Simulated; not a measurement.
## CuCl (Nantokite, F-43m): vibrational entropy S against temperature, fitted and tested on a withheld row

The database entry behind the starting cell differs from later determinations by our own check (0.1 to 0.3 % short, probably kX units), so it need not match the best structure at ambient conditions.

System: CuCl (Nantokite, F-43m), 1 Cu and 1 Cl in the cell. Cell as run: a = 3.835, b = 3.835, c = 3.835 Å, angles 60.0, 60.0, 60.0°, 2 atoms. From the study “Lattice dynamics of CuCl (Nantokite, F-43m)”.

Method: DFT PBE, scalar-relativistic, plane waves, PAW. Settings shared by all rows: cutoff 420 eV, 12×12×12 k-mesh, 4×4×4 q-mesh, fixed occupations. The program's warnings: phonon interpolation lacks quadrupole term. Without the field, the optical modes at Γ form one degenerate level at 131 cm⁻¹. With the macroscopic field of the longitudinal modes the top of the zone-centre spectrum lies at 175 cm⁻¹, against 131 cm⁻¹ without it. These are harmonic frequencies at zero temperature: anharmonic shifts, linewidths and thermal expansion are left out.

Harmonic thermodynamic functions per atom, from the density of states. Interpolated from a 4×4×4 q mesh.

Results; the value marked ? is withheld:

| temperature (K) | vibrational entropy S (J/mol-atom/K) |
| --- | --- |
| 0 | 0.00 |
| 50 | 9.70 |
| 100 | 19.93 |
| 200 | 34.39 |
| 300 | ? |
| 400 | 50.85 |
| 500 | 56.31 |
| 600 | 60.80 |
| 700 | 64.61 |
| 800 | 67.92 |
| 900 | 70.84 |
| 1000 | 73.46 |

Q: Fit the rows given and predict the vibrational entropy S at temperature = 300 K.

**Law.** At high temperature the harmonic entropy is S = 3R [ln(T/θ₀) + 1] + b/T², with kθ₀ the geometric mean of ħω, so S − 3R ln T is a straight line in 1/T² (3R = 24.943 J/(mol K), T in K). Only rows from 300 K up are used. In symbols, S − 3R ln T = c0 + c1 (10⁴/T²), with vibrational entropy S in J/mol-atom/K.

**Fit.** Least squares on 7 rows: the means are 0.026951 for 10⁴/T² and -98.7647 for S − 3R ln T; the sums about the means are Sxx = 0.00210642 and Sxy = 0.00989345. So c1 = Sxy/Sxx = 4.6968 and c0 = -98.7647 − c1 × 0.026951 = -98.8913.

| temperature (K) | 10⁴/T² | S − 3R ln T | computed | fit | computed − fit |
| --- | --- | --- | --- | --- | --- |
| 400 | 0.0625 | -98.5975 | 50.85 | 50.850 | 0.000 |
| 500 | 0.04 | -98.7035 | 56.31 | 56.310 | 0.000 |
| 600 | 0.027778 | -98.7612 | 60.80 | 60.800 | 0.000 |
| 700 | 0.020408 | -98.7962 | 64.61 | 64.611 | -0.001 |
| 800 | 0.015625 | -98.8169 | 67.92 | 67.919 | 0.001 |
| 900 | 0.012346 | -98.8349 | 70.84 | 70.842 | -0.002 |
| 1000 | 0.01 | -98.8429 | 73.46 | 73.459 | 0.001 |

The intercept is 3R (1 − ln θ₀), so θ₀ = exp(1 − c0/3R) = 143 K, or 99.6 cm⁻¹.

**Prediction.** At temperature = 300 K, 10⁴/T² = 0.11111, the fit gives S − 3R ln T = -98.3694, so the law predicts 43.902 J/mol-atom/K. The computed value is 43.90 J/mol-atom/K, within one unit of its last digit of the prediction. The row lies beyond the fitted rows, so this is an extrapolation.

Measured cost: 4.3 min on 4 threads of Arm Neoverse V1, shared host (DFPT phonons, PBE, CuCl, 2 atoms, k-mesh 12×12×12, cutoff 420 eV, q-mesh 4×4×4).

[Hosts, paths, dates, database ids (printed as entryN), source tags and the programs' standing remarks are cut or masked in the printed files.]
